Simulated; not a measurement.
# Polarisability and absorbance of two-dimensional CdI2 (model structure)

Wanted: the polarisability per area and the absorbance of a CdI2 (model structure) sheet. The structure is a model built here, which may or may not match a known phase.

Program: an electronic-structure code. Level of theory: DFT, PBE, plane-wave PAW, default files, scalar-relativistic, independent-particle optical response without local fields. Results are calculated unless marked as measured.

## 1. The starting structure

The cell holds 3 atoms: 2 I and 1 Cd. Its edges and angles: a = 4.302 Å, b = 4.302 Å, c = 30.578 Å, α = 90.0°, β = 90.0°, γ = 60.0°. All Br replaced by I in a single layer of CdBr2. Vacuum lies along c. The height across the vacuum is the one that the program set for its solve, not the one typed.

## 2. Relaxation

Spectra hang on bond lengths, so the cell is first brought to its minimum.

This step: DFT, PBE, plane-wave PAW, default files, scalar-relativistic, relaxation.

Contents of input.yaml:

```yaml
crystal:
  lattice:
    - [4.30179688, 0.0, 0.0]
    - [2.15089844, 3.72546537, 0.0]
    - [0.0, 0.0, 19.11166667]
  atoms:
    - { symbol: I, position: [0.0, 0.0, 0.58865788] }
    - { symbol: I, position: [0.33333333, 0.33333333, 0.41134212] }
    - { symbol: Cd, position: [0.66666667, 0.66666667, 0.5] }
  periodic: [true, true, false]
kpoints:
  mp_grid: { grid: [7, 7, 1] }
scf:
  occupations: { method: fermi_dirac, width: 0.05 }
hamiltonian:
  xc: pbe
  pseudopotentials: { kind: paw }
output:
  forces: true
  stress: true
relax:
  f_tol: 0.02
  max_steps: 50
  cell: {}
```

Launch:

```console
dft run input.yaml --threads 4 --pin off --max-ram 8192MiB --backend cpu --events-out ev --progress --plain --runs-dir out
```

Numbers of over 12 decimals in the logs are rounded to 6 here.

The log of the run:

```text
Warning: crystal.periodic: the lattice vector that does not repeat stood 0.000° off the slab's normal, 19.112 Å along it as the deck builds it. The run solves the slab on a vector along the normal, 30.578 Å long, with every atom where it was (on the deck's vector they left 15.72 Å outside them, and the widest stretch free of ions among them is 1.69 Å). A fractional position that the run reports is one of the run's ce [...]
crystal.periodic: the lattice vector that does not repeat stood 0.000° off the slab's normal, 19.112 Å along it as the deck builds it. The run solves the slab on a vector along the normal, 30.578 Å long, with every atom where it was (on the deck's vector they left 15.72 Å outside them, and the widest stretch free of ions among them is 1.69 Å). A fractional position that the run reports is one of the run's cell, which [...]
Engine: dft, x86_64-unknown-linux-gnu
Pseudopotentials: kind: paw
Pseudopotential: I, paw, valence charge 17, recommended cutoff 420 eV (normal), I.paw
Pseudopotential: Cd, paw, valence charge 20, recommended cutoff 420 eV (normal), Cd.paw
Functional definition: PBE
  parameter kappa = 0.804
  parameter beta = 0.066725
  exchange = pbe_x(kappa = kappa, mu = beta*pi^2/3)
  correlation = pbe_c(beta = beta)
Crystal: 3 atoms, lattice volume = 490.043 Å³
Basis set: ecut = 420 eV, 9517 PW (Γ), exchange–correlation on 60×60×432 points (8 copies of the dense FFT grid, shifted against one another)
Bands: 33, of which v1, the nominal top of the filled ones, is band 27 counted from 1 (26 counted from 0)
Symmetry: 12 space group operations
Space group: P-3m1 (ITA 164), of the structure as read, at distance tolerance 7.9e-5 Å
k-points: 8 of 49
Non-local potential: I, projectors of the file, l = 0: 2, l = 1: 2, l = 2: 2, l = 3: 2
Non-local potential: Cd, projectors of the file, l = 0: 3, l = 1: 2, l = 2: 2, l = 3: 1
PAW form: soft (Blöchl's): semilocal exchange-correlation on the pseudo side does not see the compensation charge
PAW one-centre angular grid: I, 590 points (default); XC on 64 Gauss nodes
PAW one-centre angular grid: Cd, 590 points (default); XC on 64 Gauss nodes
Initial density: superposition of atomic densities (neutral atoms: chi_scale 0, normalization atom), corrected by the library's trained network
Initial wavefunctions: pseudopotential atomic-orbital guess
Functional: x = pbe(κ = 0.804, μ = 0.219515), c = pbe(β = 0.066725)
SCF iter   1: F=—  HF=-23282.027704 eV  |F-HF|=—  |Δ(HF+E_count)|=         —  Δρ=4.82e-4  dr2=1.92e-3  ethr=1.77e-3  ⟨swp⟩=18.0  Hψ=1922  notcnv=0  defer=3
preconditioner: auto → Resta (q_TF=auto, 1.889 Å⁻¹)  ε∞=1.6  [insulator: Δε(μ)=2.608 eV  Ē_g=11.253 eV  σ=0.050 eV  W_gap=1.00  n_scr=72 (ndim 8)  ℏωp=8.6 eV  f_vac=0.766  D(μ)=0.00/eV (n_scr^D=0)  ε∞_Penn≈1.6  vacuum switching on, ρ_ref=9.2e-3 e/Å³]
SCF iter   2: F=—  HF=-23282.031801 eV  |F-HF|=—  |Δ(HF+E_count)|=   4.10e-3  Δρ=2.96e-4  dr2=3.39e-4  ethr=3.56e-6  ⟨swp⟩=3.5  Hψ=710  notcnv=0  defer=13
SCF iter   3: F=—  HF=-23282.032040 eV  |F-HF|=—  |Δ(HF+E_count)|=   2.40e-4  Δρ=1.10e-4  dr2=4.98e-5  ethr=6.28e-7  ⟨swp⟩=3.0  Hψ=559  notcnv=0  defer=13
SCF iter   4: F=—  HF=-23282.032033 eV  |F-HF|=—  |Δ(HF+E_count)|=   7.21e-6  Δρ=2.73e-5  dr2=3.35e-6  ethr=9.22e-8  ⟨swp⟩=2.8  Hψ=413  notcnv=0  defer=13
SCF iter   5: F=—  HF=-23282.032041 eV  |F-HF|=—  |Δ(HF+E_count)|=   7.54e-6  Δρ=8.91e-6  dr2=7.32e-7  ethr=6.20e-9  ⟨swp⟩=3.4  Hψ=515  notcnv=0  defer=13
SCF iter   6: F=-23282.032041 eV  HF=-23282.032041 eV  |F-HF|=2.41e-7  |Δ(HF+E_count)|=   2.96e-7  Δρ=2.84e-6  dr2=3.76e-8  ethr=1.85e-10  ⟨swp⟩=4.6  Hψ=1308  notcnv=0
SCF 1 converged in 6 iterations: F = -23282.032041 eV  dr2 = 3.76e-8
  greatest PAW one-centre occupation: 1.000 electrons in one spin orbital (limit 2), on the Cd atom at site 2 (counted from 0), in its partial waves of l = 0
relax step   1: F+E_penalty+E_count = -23282.03204132 eV  Δ(F+E_penalty+E_count) = +0.000e0 eV  max|allowed force component| = 1.705e-1 eV/Å  Δτ_max = 0.0000 Å  P = +0.524 N/m  Ω = 490.043 Å³  fix = [c, alpha, beta]  reactions: c +0.000 N/m  (6 SCF iters, dr2 threshold 1.00e-7 eV, accepted)
Crystal: 3 atoms, lattice volume = 491.074 Å³
Basis set: ecut = 420 eV, 9541 PW (Γ), exchange–correlation on 60×60×432 points (8 copies of the dense FFT grid, shifted against one another)
Initial density: handed on by an earlier stage of this run
Initial wavefunctions: those handed on with the density
iter 1 solved again at ethr=7.18e-6 eV; its pass at ethr=3.10e-3 eV (dr2=3.88e-3 eV) is discarded
SCF iter   1: F=—  HF=-23282.036908 eV  |F-HF|=—  |Δ(HF+E_count)|=         —  Δρ=7.67e-4  dr2=2.55e-3  ethr=7.18e-6  ⟨swp⟩=3.4  Hψ=1439  notcnv=0
preconditioner: auto → Resta (q_TF=auto, 1.888 Å⁻¹)  ε∞=1.6  [insulator: Δε(μ)=2.520 eV  Ē_g=11.134 eV  σ=0.050 eV  W_gap=1.00  n_scr=72 (ndim 8)  ℏωp=8.5 eV  f_vac=0.762  D(μ)=0.00/eV (n_scr^D=0)  ε∞_Penn≈1.6  vacuum switching on, ρ_ref=9.0e-3 e/Å³]
SCF iter   2: F=—  HF=-23282.036457 eV  |F-HF|=—  |Δ(HF+E_count)|=   4.51e-4  Δρ=3.78e-4  dr2=4.24e-4  ethr=4.72e-6  ⟨swp⟩=2.4  Hψ=314  notcnv=0
SCF iter   3: F=—  HF=-23282.036411 eV  |F-HF|=—  |Δ(HF+E_count)|=   4.61e-5  Δρ=1.68e-4  dr2=9.77e-5  ethr=7.86e-7  ⟨swp⟩=3.4  Hψ=470  notcnv=0
SCF iter   4: F=—  HF=-23282.036291 eV  |F-HF|=—  |Δ(HF+E_count)|=   1.20e-4  Δρ=2.62e-5  dr2=2.68e-6  ethr=1.81e-7  ⟨swp⟩=2.8  Hψ=373  notcnv=0
SCF iter   5: F=—  HF=-23282.036292 eV  |F-HF|=—  |Δ(HF+E_count)|=   1.31e-6  Δρ=1.13e-5  dr2=4.73e-7  ethr=5.56e-10  ⟨swp⟩=7.0  Hψ=1182  notcnv=0
SCF iter   6: F=-23282.036292 eV  HF=-23282.036292 eV  |F-HF|=2.76e-8  |Δ(HF+E_count)|=   1.07e-8  Δρ=2.27e-6  dr2=1.42e-8  ethr=5.56e-10  ⟨swp⟩=5.0  Hψ=899  notcnv=0
SCF 2 converged in 6 iterations: F = -23282.036292 eV  dr2 = 1.42e-8
relax step   2: F+E_penalty+E_count = -23282.03629204 eV  Δ(F+E_penalty+E_count) = -4.251e-3 eV  max|allowed force component| = 9.859e-2 eV/Å  Δτ_max = 0.0562 Å  P = -0.011 N/m  Ω = 491.074 Å³  energy of the carried Pulay correction = -3.850e-5 eV  fix = [c, alpha, beta]  reactions: c -0.000 N/m  (6 SCF iters, dr2 threshold 3.00e-7 eV, accepted)
Crystal: 3 atoms, lattice volume = 492.837 Å³
Basis set: ecut = 420 eV, 9601 PW (Γ), exchange–correlation on 60×60×432 points (8 copies of the dense FFT grid, shifted against one another)
iter 1 solved again at ethr=8.90e-7 eV; its pass at ethr=3.10e-3 eV (dr2=4.81e-4 eV) is discarded
SCF iter   1: F=—  HF=-23282.039132 eV  |F-HF|=—  |Δ(HF+E_count)|=         —  Δρ=3.44e-4  dr2=5.14e-4  ethr=8.90e-7  ⟨swp⟩=3.1  Hψ=1514  notcnv=0
preconditioner: auto → Resta (q_TF=auto, 1.887 Å⁻¹)  ε∞=1.6  [insulator: Δε(μ)=2.551 eV  Ē_g=11.167 eV  σ=0.050 eV  W_gap=1.00  n_scr=72 (ndim 8)  ℏωp=8.5 eV  f_vac=0.764  D(μ)=0.00/eV (n_scr^D=0)  ε∞_Penn≈1.6  vacuum switching on, ρ_ref=9.0e-3 e/Å³]
SCF iter   2: F=—  HF=-23282.039026 eV  |F-HF|=—  |Δ(HF+E_count)|=   1.05e-4  Δρ=1.63e-4  dr2=8.68e-5  ethr=8.90e-7  ⟨swp⟩=2.0  Hψ=318  notcnv=0
SCF iter   3: F=—  HF=-23282.038902 eV  |F-HF|=—  |Δ(HF+E_count)|=   1.24e-4  Δρ=7.22e-5  dr2=1.88e-5  ethr=1.61e-7  ⟨swp⟩=2.6  Hψ=391  notcnv=0
SCF iter   4: F=—  HF=-23282.038901 eV  |F-HF|=—  |Δ(HF+E_count)|=   6.80e-7  Δρ=1.23e-5  dr2=5.60e-7  ethr=3.49e-8  ⟨swp⟩=3.5  Hψ=447  notcnv=0
SCF iter   5: F=-23282.038902 eV  HF=-23282.038902 eV  |F-HF|=7.81e-8  |Δ(HF+E_count)|=   2.72e-7  Δρ=6.25e-6  dr2=1.41e-7  ethr=5.56e-10  ⟨swp⟩=6.2  Hψ=1037  notcnv=0
SCF 3 converged in 5 iterations: F = -23282.038902 eV  dr2 = 1.41e-7
relax step   3: F+E_penalty+E_count = -23282.03890155 eV  Δ(F+E_penalty+E_count) = -2.610e-3 eV  max|allowed force component| = 5.106e-3 eV/Å  Δτ_max = 0.0242 Å  P = +0.098 N/m  Ω = 492.837 Å³  energy of the carried Pulay correction = -1.042e-4 eV  fix = [c, alpha, beta]  reactions: c +0.000 N/m  (5 SCF iters, dr2 threshold 3.00e-7 eV, accepted)
[...]
relax step   4: F+E_penalty+E_count = -23282.03910421 eV  Δ(F+E_penalty+E_count) = -2.027e-4 eV  max|allowed force component| = 4.659e-3 eV/Å  Δτ_max = 0.0051 Å  P = +0.064 N/m  Ω = 494.392 Å³  energy of the carried Pulay correction = -1.619e-4 eV  fix = [c, alpha, beta]  reactions: c +0.000 N/m  (5 SCF iters, dr2 threshold 1.34e-8 eV, accepted)
[...]
relax step   5: F+E_penalty+E_count = -23282.03914545 eV  Δ(F+E_penalty+E_count) = -4.124e-5 eV  max|allowed force component| = 2.663e-3 eV/Å  Δτ_max = 0.0025 Å  P = +0.009 N/m  Ω = 495.972 Å³  energy of the carried Pulay correction = -2.203e-4 eV  fix = [c, alpha, beta]  reactions: c +0.000 N/m  (5 SCF iters, dr2 threshold 5.78e-9 eV, accepted)
Initial wavefunctions: pseudopotential atomic-orbital guess (no wavefunctions were taken with the density)
iter 1 solved again at ethr=4.95e-7 eV; its pass at ethr=3.10e-3 eV (dr2=2.67e-4 eV) is discarded
SCF iter   1: F=—  HF=-23282.030216 eV  |F-HF|=—  |Δ(HF+E_count)|=         —  Δρ=1.52e-4  dr2=2.64e-6  ethr=4.95e-7  ⟨swp⟩=5.8  Hψ=2855  notcnv=0
preconditioner: auto → Resta (q_TF=auto, 1.885 Å⁻¹)  ε∞=1.6  [insulator: Δε(μ)=2.569 eV  Ē_g=11.135 eV  σ=0.050 eV  W_gap=1.00  n_scr=72 (ndim 8)  ℏωp=8.5 eV  f_vac=0.765  D(μ)=0.00/eV (n_scr^D=0)  ε∞_Penn≈1.6  vacuum switching on, ρ_ref=9.0e-3 e/Å³]
SCF iter   2: F=—  HF=-23282.036143 eV  |F-HF|=—  |Δ(HF+E_count)|=   5.93e-3  Δρ=7.61e-5  dr2=6.44e-7  ethr=4.88e-9  ⟨swp⟩=4.2  Hψ=572  notcnv=0
SCF iter   3: F=—  HF=-23282.039239 eV  |F-HF|=—  |Δ(HF+E_count)|=   3.10e-3  Δρ=8.41e-6  dr2=8.74e-8  ethr=1.19e-9  ⟨swp⟩=3.5  Hψ=484  notcnv=0  defer=1
SCF iter   4: F=—  HF=-23282.039353 eV  |F-HF|=—  |Δ(HF+E_count)|=   1.14e-4  Δρ=1.74e-6  dr2=1.14e-8  ethr=1.62e-10  ⟨swp⟩=4.1  Hψ=612  notcnv=0  defer=1
SCF iter   5: F=—  HF=-23282.039362 eV  |F-HF|=—  |Δ(HF+E_count)|=   8.87e-6  Δρ=3.91e-7  dr2=5.49e-10  ethr=2.12e-11  ⟨swp⟩=2.8  Hψ=445  notcnv=0  defer=1
SCF iter   6: F=—  HF=-23282.039363 eV  |F-HF|=—  |Δ(HF+E_count)|=   1.00e-6  Δρ=1.35e-7  dr2=7.89e-11  ethr=1.02e-12  ⟨swp⟩=3.2  Hψ=460  notcnv=0  defer=1
SCF iter   7: F=-23282.039363 eV  HF=-23282.039363 eV  |F-HF|=1.27e-8  |Δ(HF+E_count)|=   1.38e-7  Δρ=3.09e-8  dr2=4.03e-12  ethr=1.00e-12  ⟨swp⟩=9.2  Hψ=1406  notcnv=0
SCF 6 converged in 7 iterations: F = -23282.039363 eV  dr2 = 4.03e-12
relax step   6: F+E_penalty+E_count = -23282.03936341 eV  Δ(F+E_penalty+E_count) = -2.180e-4 eV  max|allowed force component| = 2.642e-3 eV/Å  Δτ_max = 0.0000 Å  P = +0.008 N/m  Ω = 495.972 Å³  fix = [c, alpha, beta]  reactions: c +0.000 N/m  stress off target by 7.90e-3 N/m on what of the cell is left free  SCF on the basis re-selected at this cell (its energy is not comparable with the rows above)  (7 SCF iters)
basis re-selected at this cell: Δ(F+E_penalty+E_count) = -2.180e-4 eV, ΔP = -0.001 N/m vs the last step (what re-selecting the basis moved, of the pressure what is left beyond the Pulay correction that the steps carried, after the strain that the cell walked since its last selection, with what the two solves' SCF thresholds leave and, on support functions, any second-order correction that the steps lacked; it is no m [...]
SCF converged after 7 iterations
Free energy (F): -23282.039363 eV
Harris-Foulkes:  -23282.039363 eV  (|F-HF|=1.27e-8)
Internal energy: -23282.039363 eV  (E = F + TS)
E sigma→0 (E₀):  -23282.039363 eV
Fermi energy:    -5.119917 eV
--- Per-component energies (eV) ---
  E_band       = -1930.553739
  E_kinetic    = 880.819133
  E_local      = -104732.020335  (includes V_loc(G=0)·N_el)
  E_nonlocal   = -147.287177
  E_hartree    = 51959.671544
  E_xc         = -431.361108
  E_vxc        = -476.739285  (∫ρ·V_xc dr)
  E_paw        = -13716.653947  (= ΣΔE_a)
  E_vpaw       = -1374.669493  (= ΣTr[D̂ρ^β])
  E_aug_tail   = 0.000027  (compensation charges beyond the density's cutoff)
  E_ewald      = 42904.792500
  E_smearing   = -0.000000  (= −TS)
  E_closure    = -0.000000  (closes the sum)
  Σ components = -23282.039363   (vs F -23282.039363, Δ=0.00e0)
--- Forces (eV/Å), atoms counted from 1 ---
  atom   1  I     -0.00000000     0.00000000     0.00264217
  atom   2  I      0.00000000    -0.00000000    -0.00264217
  atom   3  Cd     0.00000000     0.00000000     0.00000000
  max |Σ_I F_I| component: 2.31e-18 eV/Å
--- 2D stress c σ (N/m, compression-positive) ---
        0.007903      -0.000000       0.000000
       -0.000000       0.007903      -0.000000
        0.000000      -0.000000       0.000000
  P = ½ c Tr σ = 0.0079 N/m
--- Relaxed structure (5 steps of the walk, 5 accepted, 1 SCFs on fresh bases) ---
  F+E_penalty+E_count = -23282.03936341 eV   max|allowed force component| = 2.642e-3 eV/Å   (the final SCF, on the basis selected at the relaxed cell)
  cell:  # Å, volume = 495.9724 Å³
    - [4.327746, 0, 0]
    - [2.163873, 3.747938, 0]
    - [0, 0, 30.577599]
  atoms:
    - { symbol: I, position: [0, 0, 0.368722] }
    - { symbol: I, position: [0.333333, 0.333333, 0.256300] }
    - { symbol: Cd, position: [0.666667, 0.666667, 0.312511] }
```

Run time: 11 s. Hardware: 4 threads of Intel Xeon 6975P-C (Granite Rapids), shared host; peak memory 0.9 GiB; 35 s of CPU time.

With the open boundary the program solves in a cell lengthened to 30.6 Å along the normal; volumes below are of that cell.

Step by step:

```csv
step,energy less that of the first step (eV),largest force component (eV/Å),volume (Å³)
1,0.0000,0.1705,490.04
2,-0.0043,0.0986,491.07
3,-0.0069,0.0051,492.84
4,-0.0071,0.0047,494.39
5,-0.0071,0.0027,495.97
6*,-0.0073,0.0026,495.97
```

Relaxation steps marked * repeat the geometry before them on a plane-wave basis chosen anew for their cell, so energy and pressure can jump there.

Forces are held to the 12 operations that the run works with; a distortion that breaks them can't arise in this run.

```csv
cell as run,before,after,change
a (Å),4.302,4.328,+0.6 %
b (Å),4.302,4.328,+0.6 %
```

The atoms that moved most (Å, along periodic axes as changes of fractional coordinates times the final cell, across vacuum about the mean position):

```csv
atom,dx,dy,dz,length
I1,0.000,0.000,0.024,0.024
I2,0.000,0.000,-0.024,0.024
```

Final coordinates:

```
I Cd
1.0
     4.32775    0.00000    0.00000
     2.16387    3.74794    0.00000
     0.00000    0.00000   30.57760
I Cd
2 1
Direct
  0.00000 0.00000 0.36872
  0.33333 0.33333 0.25630
  0.66667 0.66667 0.31251
```

The relaxation ends with a largest force component of 0.0026 eV/Å.

## 3. Ground state and bands

First the ground state: is it a metal or has it a gap?

This step: DFT, PBE, plane-wave PAW, default files, scalar-relativistic, ground state.

The cell differs from the one that the last finished run ended in (c 30.578 → 18.440 Å).

Contents of input.yaml:

```yaml
crystal:
  lattice:
    - [4.327745604, 0.0, 0.0]
    - [2.163872802, 3.7479376342, 0.0]
    - [0.0, 0.0, 18.44]
  atoms:
    - { symbol: I, position: [0.0, 0.0, 0.593210603] }
    - { symbol: I, position: [0.3333333333, 0.3333333333, 0.406789397] }
    - { symbol: Cd, position: [0.6666666667, 0.6666666667, 0.5] }
kpoints:
  mp_grid: { grid: [7, 7, 1] }
  band_path:
    path:
      - [0.0, 0.0, 0.0]
      - [0.0, -0.5, 0.0]
      - [0.33333333, -0.33333333, 0.0]
      - [0.0, 0.0, 0.0]
    npoints: 20
scf:
  occupations: { method: fermi_dirac, width: 0.05 }
  n_extra_bands: 7
hamiltonian:
  xc: pbe
  pseudopotentials: { kind: paw }
output:
  forces: true
  stress: true
  populations: true
  write_bands: true
```

The log of the run:

```text
[...]
Crystal: 3 atoms, lattice volume = 299.099 Å³
Basis set: ecut = 420 eV, 5899 PW (Γ), exchange–correlation on 60×60×250 points (8 copies of the dense FFT grid, shifted against one another)
Bands: 34, of which v1, the nominal top of the filled ones, is band 27 counted from 1 (26 counted from 0)
Symmetry: 12 space group operations
[...]
k-points: 8 of 49
[...]
SCF iter   1: F=—  HF=-23282.037674 eV  |F-HF|=—  |Δ(HF+E_count)|=         —  Δρ=5.04e-4  dr2=6.42e-4  ethr=1.77e-3  ⟨swp⟩=11.4  Hψ=1452  notcnv=0  defer=2
[...]
SCF iter   8: F=-23282.039370 eV  HF=-23282.039370 eV  |F-HF|=1.63e-8  |Δ(HF+E_count)|=   8.17e-9  Δρ=1.42e-6  dr2=2.37e-8  ethr=1.85e-10  ⟨swp⟩=13.2  Hψ=1282  notcnv=0
SCF 1 converged in 8 iterations: F = -23282.039370 eV  dr2 = 2.37e-8
[...]
NSCF: frozen V_eff on 61 k-points
SCF converged after 8 iterations
Free energy (F): -23282.039370 eV
[...]
Internal energy: -23282.039370 eV  (E = F + TS)
E sigma→0 (E₀):  -23282.039370 eV
Fermi energy:    -0.645957 eV
[...]
--- Forces (eV/Å), atoms counted from 1 ---
  atom   1  I      0.00000000    -0.00000000     0.00266029
  atom   2  I     -0.00000000     0.00000000    -0.00266029
  atom   3  Cd     0.00000000    -0.00000000     0.00000000
  max |Σ_I F_I| component: 9.25e-18 eV/Å
--- Stress (GPa, compression-positive) ---
        0.004324       0.000000      -0.000000
        0.000000       0.004324      -0.000000
       -0.000000      -0.000000       0.004753
  P = ⅓ Tr σ = 0.0045 GPa (0.045 kbar)
--- Band table (eV; the first three rows and the last of 8) ---
  k-point 0: bands = [... 23 lower, -2.2010, -2.2010, -1.9507, -1.9507, 0.8508, 2.5917, 4.0703, 4.1369, ... 3 higher]
  k-point 1: bands = [... 23 lower, -2.5475, -2.4491, -2.4230, -1.9413, 1.2584, 3.1643, 3.7753, 4.2538, ... 3 higher]
  k-point 2: bands = [... 23 lower, -3.1248, -2.8607, -2.3952, -2.0181, 1.1158, 3.2803, 4.3654, 4.7214, ... 3 higher]
  k-point 7: bands = [... 23 lower, -3.9832, -3.5276, -2.5587, -2.3034, 1.1631, 4.1200, 4.4062, 5.4164, ... 3 higher]
--- Löwdin populations: 3 sites ---
  site symbol       q [e]
     0      I     17.4717
     1      I     17.4717
     2     Cd     18.8254
  spilling = 0.004283 (of n_electrons = 54.000000)
```

It took 2.7 s on 4 threads; peak memory 0.77 GiB; 9.5 s of CPU time.

Reading the cycles: dr2 is the Hartree energy of the density residual (eV), the measure of convergence; HF is the Harris–Foulkes estimate of the energy, which meets the free energy F at convergence.

Read-outs, printed or worked out from the files:

| Quantity | Value |
| --- | --- |
| free energy | -23282.0394 eV |
| Fermi energy | -0.6460 eV |
| gap by band count | 2.569 eV |
| electrons | 54 |
| symmetry operations | 12 |
| gap on the k-mesh | 2.569 eV |
| gap on the path | 2.489 eV |
| least direct gap on the path | 2.661 eV |

There is a gap, 2.49 eV on the path, so no carriers' term is needed.

The electronic bands at the labelled points (eV, zero at the Fermi level; v1 is the highest filled band, c1 the lowest empty one):

```csv
point,v4,v3,v2,v1,c1,c2,c3,c4
Γ,-1.55,-1.55,-1.30,-1.30,1.50,3.24,4.72,4.78
halfway,-2.35,-2.12,-1.79,-1.35,1.89,3.90,4.97,5.17
M,-2.63,-2.53,-1.67,-1.46,1.20,3.88,5.13,5.16
halfway,-3.01,-2.71,-1.78,-1.65,1.60,4.58,5.09,5.44
K,-3.42,-3.11,-1.78,-1.78,1.81,4.93,4.93,6.29
halfway,-2.83,-2.06,-1.78,-1.58,2.00,4.55,4.58,5.17
Γ,-1.55,-1.55,-1.30,-1.30,1.50,3.24,4.72,4.78
```

(Continued in part 2 of 2.)

[Logs are printed without paths, hosts, clocks, repeated set-up lines and the standing remarks that a program may print on its own settings, such as how far it seeks lower states.]

[Hosts, paths, dates, database ids (printed as entryN), source tags and the programs' standing remarks are cut or masked in the printed files.]
